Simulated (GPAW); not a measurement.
# Al K ELNES/XANES of AlCr2 (I4/mmm) from DFT, part 3 of 3

What does one-electron theory with a core hole give for the Al K edge of AlCr2 (I4/mmm)?

GPAW 26.7.0; X-ray absorption from dipole matrix elements to empty bands, plane-wave PAW LDA.

So far. Step 5 (Spectrum with XCH, Al atom 3): The total-energy difference is 1548.82 eV. Step 6 (Spectrum with FCH, Al atom 3): The scaled spectrum changes by 3 % r.m.s. The highest intensity below 16 eV goes from 6.3 eV (1.78) to 6.4 eV (1.78).

## (8) Spectrum with XCH, Al atom 3

A smaller cell brings the holes closer; here they are 2.9 Å apart.

Changed against the first core-hole run: supercell atoms from 15 to 3; the field's mesh follows (4×4×4 to 6×6×6).

Input file xas.py:

```python
import numpy as np
from ase import Atoms
from ase.parallel import parprint, paropen
from gpaw import GPAW, PW, FermiDirac, Mixer, MixerDif, setup_paths
from gpaw.test import gen
setup_paths.insert(0, '.')
gen('Al', name='fch1s', xcname='LDA', corehole=(1, 0, 1), write_xml=True)
from gpaw.mpi import world
world.barrier()

atoms = Atoms('Cr2Al',
    cell=[[0, -2.93077934, 0],
     [-2.93077934, 0, 0],
     [1.46538967, -1.46538967, -4.31284226]],
    scaled_positions=[[0.68450727, 0.31549273, 0.63098546],
     [0.31549273, 0.68450727, 0.36901454],
     [0, 0, 0]],
    magmoms=[3.0, 3.0, 0.0],
    pbc=True)
atoms.calc = calc = GPAW(legacy_gpaw=True, mode=PW(430, force_complex_dtype=True), xc='LDA', setups={2: 'fch1s'},
    kpts={'size': (6, 6, 6), 'gamma': True}, occupations=FermiDirac(0.1),
    charge=-1, mixer=MixerDif(0.05, 8, 50), maxiter=150,
    convergence={'density': 0.0001, 'eigenstates': 1e-6}, txt='scf.txt')
energy = atoms.get_potential_energy() + calc.get_reference_energy()
ef = calc.get_fermi_level()
out = dict(energy=energy, fermi=ef, forces=atoms.get_forces().tolist(), magmoms=atoms.get_magnetic_moments().tolist())
parprint(f'all-electron energy {energy:.4f} eV, Fermi level {ef:.4f} eV')
ev = np.array([[calc.get_eigenvalues(k, s) for k in range(len(calc.get_ibz_k_points()))] for s in range(calc.get_number_of_spins())])
out['homo'], out['lumo'], out['counts'] = ev[ev < ef].max(), ev[ev > ef].min(), sorted(set((ev < ef).sum((0, 2)).tolist()))
out['filled'] = (ev[:, 0] < ef).sum(1).tolist()

from ase.units import Ha
from gpaw.xas import dipole_matrix_elements
nb = int(calc.get_number_of_electrons() / 2) + 35
top = nb
nscf = calc.fixed_density(kpts={'size': (7, 7, 7), 'gamma': True},
    convergence={'eigenstates': 1.0}, txt='nscf.txt')
nscf.diagonalize_full_hamiltonian(nbands=nb)
cell = atoms.cell.array
ops = [cell.T @ U.T @ np.linalg.inv(cell.T) for U in nscf.wfs.kd.symmetry.op_scc]
E = np.arange(-6, 34, 0.1)
fwhm = np.interp(E, [4, 25], [0.9, 3.5])
Y, X, zero, highest = 0, 0, 1e9, 1e9
for spin in range(nscf.get_number_of_spins()):
    wfs = nscf.wfs
    mine = wfs.bd.get_slice()  # this rank's bands
    A = dipole_matrix_elements(wfs.setups[2])
    eps = np.zeros((wfs.kd.nibzkpts, nb))
    d = np.zeros((3, A.shape[1], wfs.kd.nibzkpts, nb), complex)
    for kpt in wfs.kpt_u:
        if kpt.s == spin and 2 in kpt.P_ani:
            eps[kpt.k, mine] = kpt.eps_n * Ha
            d[:, :, kpt.k, mine] = (kpt.weight * wfs.nspins / 2) ** 0.5 * np.inner(A, kpt.P_ani[2])
    world.sum(eps)
    world.sum(d)
    T = np.einsum('amkn,bmkn->abkn', d, d.conj()).real
    T = sum(np.einsum('ai,ijkn,bj->abkn', R, T, R) for R in ops) / len(ops)
    empty = eps > ef
    zero, highest = min(zero, eps[empty].min()), min(highest, eps[:, top - 1].min())
    lines = [(eps, T, empty)] if spin == 0 else lines + [(eps, T, empty)]
for eps, T, empty in lines:
    f = np.einsum('aakn->akn', T).reshape(3, -1)
    x = eps.ravel() - zero
    w = np.interp(x, E, fwhm) / 2.35482
    g = np.exp(-0.5 * ((E[:, None] - x) / w) ** 2) / (w * (2 * np.pi) ** 0.5)
    Y = Y + (f * empty.ravel()) @ g.T
    X = X + (f * ~empty.ravel()) @ g.T
out.update(E=E.round(2).tolist(), xas=Y.tolist(), xes=X.tolist(), zero=zero, valid=highest - zero, nk=len(eps), nb=nb)
for i in range(0, len(E), 10):
    parprint(f'{E[i]:7.2f}', *(f'{v:10.3e}' for v in Y[:, i]))
import json
with paropen('out.json', 'w') as f:
    json.dump(out, f)
```

On the command line:

```sh
OMP_NUM_THREADS=1 mpirun -n 4 gpaw python xas.py
```

Numbers of over 12 decimals in the logs are rounded to 6 here.

The log of the run:

```text
Input parameters:
  charge: -1
  convergence: {density: 0.0001,
                eigenstates: 1e-06}
  kpts: {gamma: True,
         size: (6, 6, 6)}
  maxiter: 150
  mixer: {backend: pulay,
          beta: 0.05,
          method: difference,
          nmaxold: 8,
          weight: 50}
  mode: {ecut: 430.0,
         force_complex_dtype: True,
         name: pw}
  occupations: {fixmagmom: False,
[...]
<dir> UserWarning: Using symmetrized grid: (24,24,24).

  warnings.warn('Using symmetrized grid: ({},{},{}).\n'.format(*N_c))
all-electron energy -62108.3598 eV, Fermi level 10.6257 eV
  -6.00  4.431e-61  4.431e-61  1.235e-60
  -5.00  1.168e-44  1.168e-44  2.923e-44
  -4.00  3.497e-31  3.497e-31  7.463e-31
  -3.00  1.225e-20  1.225e-20  2.078e-20
[...]
32.00  1.038e-05  1.038e-05  7.560e-06
  33.00  6.105e-06  6.105e-06  4.757e-06
[key lines of the parts left out:]
Converged after 38 iterations.
Dipole moment: (0.000000, -0.000000, -0.000000) |e|*Ang
Free energy:    -49.641565
Fermi level: 10.62572
```

Wall time 41 s (4 MPI ranks of Intel Xeon Platinum 8488C (Sapphire Rapids), shared host); peak memory 0.39 GiB; 2.7 min of CPU time.

These settings depart from the first run's and aren't meant as converged.

The scaled spectrum changes by 28 % r.m.s. A shift of -1.0 eV leaves 18 %. The highest intensity below 16 eV goes from 6.3 eV (1.78) to 6.1 eV (1.92).

| E (eV) | first run | this run |
| --- | --- | --- |
| -2.0 | 0.00 | 0.00 |
| -0.5 | 0.01 | 0.04 |
| 1.0 | 0.40 | 0.79 |
| 2.5 | 0.84 | 0.88 |
| 4.0 | 0.70 | 1.24 |
| 5.5 | 1.49 | 1.70 |
| 7.0 | 1.64 | 1.36 |
| 8.5 | 1.45 | 0.78 |
| 10.0 | 1.12 | 0.95 |
| 11.5 | 0.96 | 1.05 |
| 13.0 | 1.06 | 0.89 |
| 14.5 | 1.00 | 0.89 |
| 16.0 | 0.83 | 1.03 |
| 17.5 | 0.82 | 0.92 |
| 19.0 | 0.78 | 0.69 |
| 20.5 | 0.71 | 0.51 |
| 22.0 | 0.62 | 0.49 |
| 23.5 | 0.58 | 0.53 |
| 25.0 | 0.62 | 0.63 |

## (9) What the core hole does

Both curves are counted from their own zero, so only the shift of weight within the empty states shows.

| E (eV) | no hole | XCH |
| --- | --- | --- |
| -2.0 | 0.00 | 0.00 |
| -1.0 | 0.00 | 0.00 |
| 0.0 | 0.09 | 0.09 |
| 1.0 | 0.25 | 0.40 |
| 2.0 | 0.58 | 0.88 |
| 3.0 | 0.57 | 0.84 |
| 4.0 | 0.51 | 0.70 |
| 5.0 | 0.49 | 1.15 |
| 6.0 | 0.91 | 1.74 |
| 7.0 | 1.27 | 1.64 |
| 8.0 | 1.42 | 1.50 |
| 9.0 | 1.40 | 1.32 |
| 10.0 | 1.32 | 1.12 |
| 11.0 | 1.21 | 0.97 |
| 12.0 | 1.24 | 0.98 |
| 13.0 | 1.24 | 1.06 |
| 14.0 | 1.31 | 1.06 |
| 15.0 | 1.26 | 0.93 |
| 16.0 | 1.17 | 0.83 |
| 17.0 | 1.09 | 0.81 |
| 18.0 | 1.08 | 0.82 |
| 19.0 | 1.07 | 0.78 |
| 20.0 | 1.01 | 0.73 |
| 21.0 | 0.94 | 0.68 |
| 22.0 | 0.84 | 0.62 |
| 23.0 | 0.73 | 0.58 |
| 24.0 | 0.66 | 0.58 |
| 25.0 | 0.65 | 0.62 |
| 26.0 | 0.68 | 0.68 |
| 27.0 | 0.71 | 0.78 |

With each curve scaled to its own mean, the area from −2 to 6 eV with the hole is 4.9 against 2.9, and the centre of weight from −1 to 20 eV moves by -1.4 eV: the hole pulls the absorber's empty states down.

## (10) Summary of results

```json
{
 "absorber and edge": "Al K, atom 3 of the ground-state input (counted from 1)",
 "surroundings": "8 Cr at 2.61 Å, 2 Cr at 2.72 Å and 4 Al at 2.93 Å (14-fold, site symmetry 4/mmm)",
 "highest intensity below 16 eV": "6.3 eV above the zero, height 1.78",
 "photon energy of the zero (spin-polarised hole, raw)": "1548.8 eV (LDA puts this hole about 7 eV below PBE, itself good to a few eV)"
}
```

What this shows: The Al K edge of atom 3, with 8 Cr at 2.61 Å, 2 Cr at 2.72 Å and 4 Al at 2.93 Å (14-fold, site symmetry 4/mmm), has its highest intensity of the first 16 eV at 6.3 eV above the zero, near 1555 eV in photon energy (LDA puts this hole about 7 eV below PBE, itself good to a few eV), 1.8 times the mean level of the first 20 eV (Gaussian full width 0.9 eV up to 4 eV, rising linearly to 3.5 eV at 25 eV). With each curve scaled to its own mean, the area from −2 to 6 eV with the hole is 4.9 against 2.9, and the centre of weight from −1 to 20 eV moves by -1.4 eV: the hole pulls the absorber's empty states down. Changing the core hole to FCH alters the shape by 3 % r.m.s., so the result is insensitive to this choice. A cell with holes 2.9 Å apart changes the curve by 28 % r.m.s. (18 % after the best shift). At the Al K edge of atom 3 polarisation matters most near 5.4 eV, where the curves differ by 1.2 on this scale. The hole lies in one spin channel, while the script sums the empty states of both and takes the lower zero; where the two channels are split, this blurs and shifts the curve. The starting moments shrank to 0.00 μB or less, so this is hardly a magnetic state. The holes are only 6.3 Å apart, so the shape is probably not converged with cell size; no larger cell was run here. The mesh is coarse (0.27 Å⁻¹ between points), so small maxima may be mesh ripples. The structure is a computed Materials Project entry and may be a hypothetical form.

[Banner, clock and machine lines of the logs are left out without a mark of their own.]

[Logs are printed without paths, hosts, clocks, repeated set-up lines and the standing remarks that a program may print on its own settings, such as how far it seeks lower states.]

[Hosts, paths, dates, database ids (printed as entryN), source tags and the programs' standing remarks are cut or masked in the printed files.]

[Lists of maxima count a maximum above −3 eV only where it reaches 4 % of the highest in the window and stands out from its surroundings by 2 % of it (1.5 % where it reaches 55 %); shoulders and weaker maxima are passed over, and of the rest the first, up to two pre-edge ones and the few strongest are named.]
